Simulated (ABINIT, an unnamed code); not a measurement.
KI (Fm-3m), treated twice.

```
K I
1.0
     0.00000    3.53277    3.53278
     3.53277    0.00000    3.53277
     3.53277    3.53277    0.00000
K I
1 1
Cartesian
  0.0000 0.0000 0.0000
  3.5328 3.5328 3.5328
```

The cell and positions come from the Crystallography Open Database and are kept as given unless a step says otherwise. Spin-orbit coupling is left out unless a run names it.

The first (ABINIT, G0W0 on PBE, norm-conserving files, 2×2×2 mesh, 66 bands, screening to 114.3 eV, Godby-Needs plasmon pole) moved the gap on the mesh from 3.96 eV to 5.66 eV.

Question: What gap does the second give (ABINIT, G0W0 on PBE, norm-conserving files, 2×2×2 mesh, 66 bands, screening to 114.3 eV, Engel-Farid plasmon pole)?

5.68 eV, that is +0.02 eV from the first. These two treatments agree here; that need not hold for other pole counts or grids.

In the G0W0 run levels were corrected at 1 k point alone, so a gap called «on the mesh» is the least over those, and an edge elsewhere would be missed.

The 2×2×2 mesh is coarse for this cell, which bears on the long-range parts of exchange and screening.

Wall times in the study that this comes from, which may hold more runs than are used here (ABINIT, PBE, KI, 2 atoms, cutoff 33 Ha), all on 1 thread of Arm Neoverse V1, shared host:

| run | k-mesh | bands | screening cutoff | frequencies | runs | wall time |
| --- | --- | --- | --- | --- | --- | --- |
| SCF | 6×6×6 | – | – | – | 1 | 37 s |
| states at fixed density | 2×2×2 | 165 | – | – | 1 | 81 s |
| screening | 2×2×2 | 66 | 4.2 Ha | plasmon pole | 1 | 8.1 s |
| G0W0 self-energy | 2×2×2 | 66 | 4.2 Ha | plasmon pole | 2 | 4.7 to 7.7 s each |

Each time is that of one step. Some steps read the files of earlier runs, which need not all be listed here.

[Paths, hosts, dates, memory and timing lines, banners, echoed tables and standing remarks are left out of the program output.]

[Logs are printed without paths, hosts, clocks, repeated set-up lines and the standing remarks that a program may print on its own settings, such as how far it seeks lower states.]

[Runs of the session that timed out or met a known fault of the program may be left out.]

[Hosts, paths, dates, database ids (printed as entryN), source tags and the programs' standing remarks are cut or masked in the printed files.]

[G0W0 gaps are taken among the corrected bands and points alone; a level outside them can change the order at an edge.]

[Where the unnamed code stands beside ABINIT at settings called matched, ABINIT's density can come from a denser mesh and the files from another edition; pairs whose starting gaps differed by over 0.03 eV were left out, so agreement reads better than it is.]
